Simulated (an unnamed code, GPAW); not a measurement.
**YCl (model structure): what the settings do to the optical spectrum**

Aim: to see which settings the spectrum of YCl (model structure) depends on. The structure is a model built here, which may or may not match a known phase. The cell is first relaxed with the unnamed code.

Main program and level: GPAW 26.7.0; DFT, LDA, plane-wave PAW (GPAW data sets), scalar-relativistic, RPA, optical limit.

Most raw output is cut from this account.

**1. The structure**

The cell holds 4 atoms: 2 Y and 2 Cl. Its edges and angles: a = 3.703 Å, b = 3.703 Å, c = 36.171 Å, α = 90.0°, β = 90.0°, γ = 60.0°. All Sc replaced by Y in a single layer of ScCl. Vacuum lies along c. The height across the vacuum is the one that the program set for its solve, not the one typed.

**2. Relaxation**

The structure was built or cut out here, so it is relaxed before any spectrum is computed.

This step: DFT, LDA, plane-wave PAW, default files, scalar-relativistic, relaxation (unnamed code).

The input, input.yaml:

```yaml
crystal:
  lattice:
    - [3.7028308812, 0.0, 0.0]
    - [1.8514154406, 3.206745609, 0.0]
    - [0.0, 0.0, 21.801412]
  atoms:
    - { symbol: "Y", position: [0.6666666667, 0.6666666667, 0.43856383] }
    - { symbol: "Y", position: [0.3333333333, 0.3333333333, 0.56143617] }
    - { symbol: Cl, position: [0.0, 0.0, 0.35814385] }
    - { symbol: Cl, position: [0.0, 0.0, 0.64185615] }
  periodic: [true, true, false]
kpoints:
  mp_grid: { grid: [7, 7, 1] }
scf:
  occupations: { method: fermi_dirac, width: 0.05 }
hamiltonian:
  xc: lda
output:
  forces: true
  stress: true
relax:
  f_tol: 0.02
  max_steps: 50
  cell: {}
```

On the command line:

```bash
$ dft run input.yaml --threads 1 --pin off --max-ram 4096MiB --backend cpu --events-out ev --progress --plain --runs-dir out
```

It took 30 s on 1 thread of Arm Neoverse V2, shared host; peak memory 0.48 GiB.

With the open boundary the program solves in a cell lengthened to 36.2 Å along the normal; volumes below are of that cell.

Relaxation path:

| step | energy less that of the first step (eV) | largest force component (eV/Å) | volume (Å³) |
| --- | --- | --- | --- |
| 1 | 0.0000 | 0.7196 | 429.49 |
| 2 | 0.0830 | 1.1507 | 420.92 |
| 3 | -0.0672 | 0.0996 | 414.36 |
| 4 | -0.0716 | 0.0815 | 412.04 |
| 5 | -0.0732 | 0.0067 | 409.23 |
| 6 | -0.0732 | 0.0006 | 408.88 |
| 7* | -0.0731 | 0.0006 | 408.88 |

Relaxation steps marked * repeat the geometry before them on a plane-wave basis chosen anew for their cell, so energy and pressure can jump there. Relaxation step 2 was tried and not accepted.

Forces are held to the 12 operations that the run works with; a distortion that breaks them can't arise in this run.

| cell as run | before | after | change |
| --- | --- | --- | --- |
| a (Å) | 3.703 | 3.613 | -2.4 % |
| b (Å) | 3.703 | 3.613 | -2.4 % |

The atoms that moved most (Å, along periodic axes as changes of fractional coordinates times the final cell, across vacuum about the mean position):

| atom | dx | dy | dz | length |
| --- | --- | --- | --- | --- |
| Y1 | 0.000 | 0.000 | -0.055 | 0.055 |
| Y2 | 0.000 | 0.000 | 0.055 | 0.055 |
| Cl3 | 0.000 | 0.000 | -0.037 | 0.037 |
| Cl4 | 0.000 | 0.000 | 0.037 | 0.037 |

Final coordinates:

```xyz
4
Lattice="3.6129 0.0000 0.0000 1.8065 3.1289 0.0000 0.0000 0.0000 36.1707" Properties=species:S:1:pos:R:3
Y     3.6129    2.0859    9.5061
Y     1.8065    1.0430   12.2953
Cl    0.0000    0.0000    7.7710
Cl    0.0000    0.0000   14.0304
```

The relaxation ends with a largest force component of 6.3e-4 eV/Å.

**3. Ground state**

The self-consistent density comes first; it also tells whether there is a gap, which decides the occupations and the need for a Drude term.

This step: DFT, LDA, plane-wave PAW (GPAW data sets), scalar-relativistic, ground state (GPAW 26.7.0).

The cell differs from the one that the last finished run ended in (c 36.171 → 21.801 Å).

The input, gs.py:

```python
from ase import Atoms
from ase.dft.bandgap import bandgap
from gpaw import GPAW, PW, FermiDirac

atoms = Atoms(['Y', 'Y', 'Cl', 'Cl'],
              cell=[[3.612903756898, -0.000000000029, 0.000000000000],
                    [1.806451878474, 3.128866434887, 0.000000000000],
                    [0.000000000000, 0.000000000000, 21.801412000000]],
              scaled_positions=[[0.666666666667, 0.666666666667, 0.436029701800],
                                [0.333333333333, 0.333333333333, 0.563970298200],
                                [0.000000000000, 1.000000000000, 0.356446126000],
                                [1.000000000000, 0.000000000000, 0.643553874000]],
              pbc=[True, True, False])
atoms.calc = GPAW(mode=PW(400), xc='LDA', kpts={'size': (7, 7, 1), 'gamma': True},
                  occupations=FermiDirac(0.05), maxiter=150, txt='gs.txt')
print('energy (eV)', atoms.get_potential_energy())
print('Fermi level (eV)', atoms.calc.get_fermi_level())
print('valence electrons', atoms.calc.get_number_of_electrons())
print('gap (eV)', bandgap(atoms.calc, output=None)[0])
print('direct gap (eV)', bandgap(atoms.calc, direct=True, output=None)[0])
atoms.calc.write('gs.gpw')
```

On the command line:

```bash
$ OMP_NUM_THREADS=1 python gs.py
```

Numbers from this step:

```
energy       : -20.85 eV
Fermi energy : -0.3850 eV
electrons    : 36
```

There are states at the Fermi level within the smearing, so the occupations stay smeared and the carriers get a Drude term.

**4. Bands for the response**

The response needs many more empty bands than the density does.

This step: DFT, LDA, plane-wave PAW (GPAW data sets), scalar-relativistic, bands at fixed density (GPAW 26.7.0).

The input, nscf.py:

```python
from ase.dft.bandgap import bandgap
from gpaw import GPAW, FermiDirac

calc = GPAW('gs.gpw').fixed_density(kpts={'size': (24, 24, 1), 'gamma': True}, nbands=68, convergence={'bands': 62},
                                    occupations=FermiDirac(0.05), txt='nscf.txt')
print('gap (eV)', bandgap(calc, output=None)[0])
print('direct gap (eV)', bandgap(calc, direct=True, output=None)[0])
print('top band over the Fermi level (eV)', min(calc.get_eigenvalues(kpt=k)[61] for k in range(len(calc.get_ibz_k_points()))) - calc.get_fermi_level())
calc.write('full.gpw', mode='all')
```

On the command line:

```bash
$ OMP_NUM_THREADS=1 python nscf.py
```

**5. Dielectric function, RPA**

Local fields let the induced charge screen the field inside the cell, which as a rule lowers ε, most along directions where the density is uneven.

This step: DFT, LDA, plane-wave PAW (GPAW data sets), scalar-relativistic, RPA, optical limit (GPAW 26.7.0).

The input, df.py:

```python
from gpaw.response.df import DielectricFunction

df = DielectricFunction('full.gpw', frequencies={'type': 'nonlinear', 'domega0': 0.03, 'omega2': 8},
                        ecut=80,
                        eta=0.1,
                        nbands=62,
                        truncation='2D',
                        rate=0.03,
                        txt='df.txt')
for direction in ['x', 'z']:
    df.get_polarizability(xc='RPA', direction=direction, filename=f'df_{direction}.csv')
```

On the command line:

```bash
$ OMP_NUM_THREADS=1 python df.py
```

Read-outs, printed or worked out from the files:

| Property | Result |
| --- | --- |
| strongest absorbance peak | 5.659 eV |
| peak absorbance | 12.63 % |

The absorbance of the free sheet, E ∥ x by photon energy; read off at these points:

| photon energy (eV) | absorbance of the free sheet, E ∥ x (%) |
| --- | --- |
| 0.50 | 6.30 |
| 1.00 | 1.66 |
| 1.50 | 1.38 |
| 2.00 | 2.66 |
| 2.50 | 6.33 |
| 3.00 | 9.72 |
| 3.10 | 9.80 |
| 3.50 | 7.05 |
| 4.00 | 3.74 |
| 4.50 | 4.58 |
| 5.00 | 6.74 |
| 5.50 | 11.4 |
| 5.66 | 12.6 |
| 6.00 | 10.6 |
| 6.50 | 9.53 |
| 7.00 | 8.32 |
| 7.50 | 7.37 |
| 8.00 | 8.64 |
| 8.50 | 9.94 |
| 8.70 | 10.3 |
| 9.00 | 9.66 |
| 9.28 | 10.6 |
| 9.50 | 10.2 |
| 10.00 | 9.12 |
| 10.50 | 8.62 |
| 11.00 | 8.40 |
| 11.25 | 9.12 |
| 11.50 | 7.61 |
| 12.00 | 5.68 |
| 12.50 | 5.71 |
| 13.00 | 6.92 |
| 13.50 | 7.27 |
| 14.00 | 6.94 |
| 14.50 | 6.81 |
| 15.00 | 5.85 |
| 15.50 | 5.77 |
| 16.00 | 5.59 |

The most distinct maxima of the absorbance of the free sheet, E ∥ x lie at 3.10, 5.66, 9.28 and 13.34 eV, the highest at 5.66 eV.

**6. Tetrahedron sum**

Tetrahedron integration interpolates energies linearly between mesh points.

Edit df.py of step 5 so:

```diff
@@ -7,5 +7,6 @@
                         truncation='2D',
+                        integrationmode='tetrahedron integration',
                         rate=0.03,
                         txt='df.txt')
-for direction in ['x', 'z']:
+for direction in ['x']:
     df.get_polarizability(xc='RPA', direction=direction, filename=f'df_{direction}.csv')
```

On the command line:

```bash
$ OMP_NUM_THREADS=1 python df.py
```

Numbers from this step:

- strongest absorbance peak: 5.667 eV
- peak absorbance: 12.07 %

The tetrahedron sum gives smoother curves; where it departs from the point sum, at least one of the two isn't converged on this mesh.

The runs together. Table of absorbance of the free sheet by photon energy; read off at these points:

| photon energy (eV) | base run (%) | tetrahedron sum (%) |
| --- | --- | --- |
| 0.50 | 6.30 | 6.94 |
| 1.00 | 1.66 | 1.84 |
| 1.50 | 1.38 | 1.44 |
| 2.00 | 2.66 | 2.77 |
| 2.50 | 6.33 | 6.50 |
| 3.00 | 9.72 | 9.68 |
| 3.10 | 9.80 | 9.81 |
| 3.50 | 7.05 | 7.32 |
| 4.00 | 3.74 | 3.80 |
| 4.50 | 4.58 | 4.73 |
| 5.00 | 6.74 | 6.91 |
| 5.50 | 11.4 | 11.3 |
| 5.66 | 12.6 | 12.1 |
| 6.00 | 10.6 | 11.0 |
| 6.50 | 9.53 | 10.1 |
| 7.00 | 8.32 | 7.69 |
| 7.50 | 7.37 | 6.95 |
| 8.00 | 8.64 | 8.11 |
| 8.50 | 9.94 | 9.80 |
| 8.70 | 10.3 | 9.82 |
| 9.00 | 9.66 | 9.26 |
| 9.28 | 10.6 | 10.7 |
| 9.50 | 10.2 | 10.2 |
| 10.00 | 9.12 | 9.07 |
| 10.50 | 8.62 | 8.84 |
| 11.00 | 8.40 | 8.58 |
| 11.25 | 9.12 | 9.17 |
| 11.50 | 7.61 | 7.85 |
| 12.00 | 5.68 | 5.76 |
| 12.50 | 5.71 | 5.70 |
| 13.00 | 6.92 | 7.32 |
| 13.50 | 7.27 | 7.77 |
| 14.00 | 6.94 | 6.82 |
| 14.50 | 6.81 | 6.25 |
| 15.00 | 5.85 | 5.71 |
| 15.50 | 5.77 | 5.77 |
| 16.00 | 5.59 | 5.65 |

The strongest peak hardly moves (5.659 to 5.667 eV).

**7. A changed input**

In this try the input is made faulty on purpose, to show what that does.

Edit df.py of step 6 so:

```diff
@@ -5,5 +5,4 @@
                         eta=0.1,
-                        nbands=62,
+                        nbands=122,
                         truncation='2D',
-                        integrationmode='tetrahedron integration',
                         rate=0.03,
```

On the command line:

```bash
$ OMP_NUM_THREADS=1 python df.py
```

The run ended with an error.

The fault put into the input: more bands than the ground-state file holds.

The base run's input doesn't have this fault.

**8. Local-field cutoff, 20 eV**

The size of the dielectric matrix is changed.

The input, df.py:

```python
from gpaw.response.df import DielectricFunction

df = DielectricFunction('full.gpw', frequencies={'type': 'nonlinear', 'domega0': 0.03, 'omega2': 8},
                        ecut=20,
                        eta=0.1,
                        nbands=62,
                        truncation='2D',
                        rate=0.03,
                        txt='df.txt')
for direction in ['z']:
    df.get_polarizability(xc='RPA', direction=direction, filename=f'df_{direction}.csv')
```

On the command line:

```bash
$ OMP_NUM_THREADS=1 python df.py
```

The local-field cutoff is low, so local fields may not be converged.

The Im polarisability per area has structure finer than the step of the table below, so its rows give means over 0.5 eV, whole bins alone (the curve runs from 0.305 to 16.1 eV). Peaks (eV: height): base run 14.13: 1.18; local-field cutoff, 20 eV 14.04: 1.06.

The runs together. Table of Im polarisability per area by photon energy; means over each step:

| photon energy (eV) | base run (Å) | local-field cutoff, 20 eV (Å) |
| --- | --- | --- |
| 1.0 | 0.00645 | 0.00562 |
| 1.5 | 0.00686 | 0.00662 |
| 2.0 | 0.0119 | 0.0120 |
| 2.5 | 0.0245 | 0.0250 |
| 3.0 | 0.0514 | 0.0504 |
| 3.5 | 0.0523 | 0.0496 |
| 4.0 | 0.0733 | 0.0671 |
| 4.5 | 0.0535 | 0.0451 |
| 5.0 | 0.0580 | 0.0527 |
| 5.5 | 0.0577 | 0.0520 |
| 6.0 | 0.0773 | 0.0735 |
| 6.5 | 0.0706 | 0.0666 |
| 7.0 | 0.0600 | 0.0579 |
| 7.5 | 0.0613 | 0.0597 |
| 8.0 | 0.136 | 0.131 |
| 8.5 | 0.188 | 0.180 |
| 9.0 | 0.200 | 0.198 |
| 9.5 | 0.254 | 0.243 |
| 10.0 | 0.241 | 0.227 |
| 10.5 | 0.263 | 0.247 |
| 11.0 | 0.347 | 0.336 |
| 11.5 | 0.409 | 0.380 |
| 12.0 | 0.371 | 0.370 |
| 12.5 | 0.513 | 0.517 |
| 13.0 | 0.669 | 0.643 |
| 13.5 | 0.756 | 0.722 |
| 14.0 | 1.07 | 0.997 |
| 14.5 | 1.02 | 0.799 |
| 15.0 | 0.894 | 0.661 |
| 15.5 | 0.709 | 0.505 |

**9. Carrier damping, 0.01 eV**

The Drude term's damping is changed.

The input, df.py:

```python
from gpaw.response.df import DielectricFunction

df = DielectricFunction('full.gpw', frequencies={'type': 'nonlinear', 'domega0': 0.03, 'omega2': 8},
                        ecut=80,
                        eta=0.1,
                        nbands=62,
                        truncation='2D',
                        rate=0.01,
                        txt='df.txt')
for direction in ['x']:
    df.get_polarizability(xc='RPA', direction=direction, filename=f'df_{direction}.csv')
```

On the command line:

```bash
$ OMP_NUM_THREADS=1 python df.py
```

Read-outs, printed or worked out from the files:

| Quantity | Value |
| --- | --- |
| strongest absorbance peak | 5.659 eV |
| peak absorbance | 12.63 % |

The runs together. The absorbance of the free sheet by photon energy; read off at these points:

| photon energy (eV) | base run (%) | carrier damping, 0.01 eV (%) |
| --- | --- | --- |
| 0.50 | 6.30 | 6.17 |
| 1.00 | 1.66 | 1.63 |
| 1.50 | 1.38 | 1.36 |
| 2.00 | 2.66 | 2.65 |
| 2.50 | 6.33 | 6.32 |
| 3.00 | 9.72 | 9.72 |
| 3.10 | 9.80 | 9.79 |
| 3.50 | 7.05 | 7.04 |
| 4.00 | 3.74 | 3.74 |
| 4.50 | 4.58 | 4.58 |
| 5.00 | 6.74 | 6.74 |
| 5.50 | 11.4 | 11.4 |
| 5.66 | 12.6 | 12.6 |
| 6.00 | 10.6 | 10.6 |
| 6.50 | 9.53 | 9.53 |
| 7.00 | 8.32 | 8.32 |
| 7.50 | 7.37 | 7.37 |
| 8.00 | 8.64 | 8.64 |
| 8.50 | 9.94 | 9.94 |
| 8.70 | 10.3 | 10.3 |
| 9.00 | 9.66 | 9.66 |
| 9.28 | 10.6 | 10.6 |
| 9.50 | 10.2 | 10.2 |
| 10.00 | 9.12 | 9.12 |
| 10.50 | 8.62 | 8.62 |
| 11.00 | 8.40 | 8.40 |
| 11.25 | 9.12 | 9.12 |
| 11.50 | 7.61 | 7.61 |
| 12.00 | 5.68 | 5.68 |
| 12.50 | 5.71 | 5.71 |
| 13.00 | 6.92 | 6.92 |
| 13.50 | 7.27 | 7.27 |
| 14.00 | 6.94 | 6.94 |
| 14.50 | 6.81 | 6.81 |
| 15.00 | 5.85 | 5.85 |
| 15.50 | 5.77 | 5.77 |
| 16.00 | 5.59 | 5.59 |

The strongest peak stays at 5.66 eV.

**10. Result**

Missteps, static runs and runs along another axis are left out of this table.

The series side by side:

| no. | run | strongest absorbance peak (eV) |
| --- | --- | --- |
| 1 | dielectric function, RPA | 5.659 |
| 2 | tetrahedron sum | 5.667 |
| 3 | carrier damping, 0.01 eV | 5.659 |

**11. What came out**

```json
{
 "strongest absorbance peak": "5.66 eV",
 "peak absorbance": "12.6 %"
}
```

**Reading.** In the base run the highest peak of the absorbance, the carriers’ rise at the lowest energies apart, is 12.6 % of normally incident light, at 5.66 eV (E ∥ x, up to 16 eV). The carriers' damping of 0.03 eV is typed, not computed; it shapes the response at the lowest energies. The sum runs over mesh points, so small or evenly spaced maxima can still be ripples of the mesh. The curves end at 16 eV, about where the summed bands run out. GPAW gives the polarisability directly, with the Coulomb interaction cut off across the sheet. In this version of GPAW the matrix elements of the optical limit are incomplete, which can lower ε − 1 by up to a tenth where first-row anions or d states rule, and shift it by more in d metals. GPAW's carrier term has the form −ωp²/(ω + i·rate)², which damps like twice the rate and fails at low energy, so the curves leave the lowest energies out.

[Machine, clock and banner lines and Python warnings are left out of the logs.]

[Logs are printed without paths, hosts, clocks, repeated set-up lines and the standing remarks that a program may print on its own settings, such as how far it seeks lower states.]

[Hosts, paths, dates, database ids (printed as entryN), source tags and the programs' standing remarks are cut or masked in the printed files.]
